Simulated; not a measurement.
Entries from a set of simulations; values are calculated unless marked as measured.

**Lu (P6_3/mmc): phonon-mediated transition temperature**

It takes space group P6_3/mmc (No. 194, hexagonal). The conventional cell has a = 3.505 Å, b = 3.505 Å, c = 5.463 Å, α = 90.00°, β = 90.00°, γ = 120.00°. Nearest to Lu lie 12 Lu at 3.40 to 3.50 Å.

```xyz
2
Lattice="3.5048 0.0000 0.0000 -1.7524 3.0352 0.0000 0.0000 0.0000 5.4630" Properties=species:S:1:pos:R:3 pbc="T T T"
Lu    0.0000    2.0235    1.3658
Lu    1.7524    1.0117    4.0973
```

```yaml
method: DFT PBE, scalar-relativistic, plane waves, PAW
program: unnamed code
settings_of_one_run: cutoff 420 eV, 12×12×6 k-mesh, Methfessel-Paxton occupations, smearing width 0.2 eV, 18×18×12 scattering mesh, 3×3×3 q-mesh
cost: 8 runs, 33 min in all on 4 threads of Arm Neoverse V1, shared host (the runs of this entry)
notes: The program’s warnings: eigensolver not converged. The resistivity is not converged: the component that moves most changes by 13 % between the two finest meshes at 300 K. By the run’s own test λ is not converged in the fine mesh: it moves by 4 % between the two finest, and by up to 7 % in the other runs. The run’s transport test calls it not converged in the mesh; ρ(300 K) moves by 13 % in the component that moves most. μ* is a typed number, phonons are harmonic, and spin fluctuations are left out; at μ* = 0.13 McMillan’s formula turns 1 % in λ into about 4.5 % in Tc.
meshes: q 3×3×3, k 12×12×6, scattering 18×18×12
coupling_constant_lambda: 0.531
log_mean_phonon_energy_omega_log: 8.71 meV
allen_dynes_tc_at_mu_star_0p1: 1.58 K
allen_dynes_tc_at_mu_star_0p13: 1.01 K
anisotropic_eliashberg_tc_at_mu_star_0p1: 1.59 K
anisotropic_eliashberg_tc_at_mu_star_0p13: 1.02 K
```

In the last run (PBE, q 3×3×3, k 12×12×6, scattering 18×18×12), with λ = 0.53 and ħω_log = 8.71 meV, Tc at μ* = 0.13 is 0.99 K by McMillan's formula, 1.0 K by Allen and Dynes's and 1.0 K by the anisotropic Eliashberg equations. Raising μ* from 0.10 to 0.16 lowers the Allen–Dynes value from 1.6 to 0.58 K.

[Logs are printed without paths, hosts, clocks, repeated set-up lines and the standing remarks that a program may print on its own settings, such as how far it seeks lower states.]

[Hosts, paths, dates, database ids (printed as entryN), source tags and the programs' standing remarks are cut or masked in the printed files.]
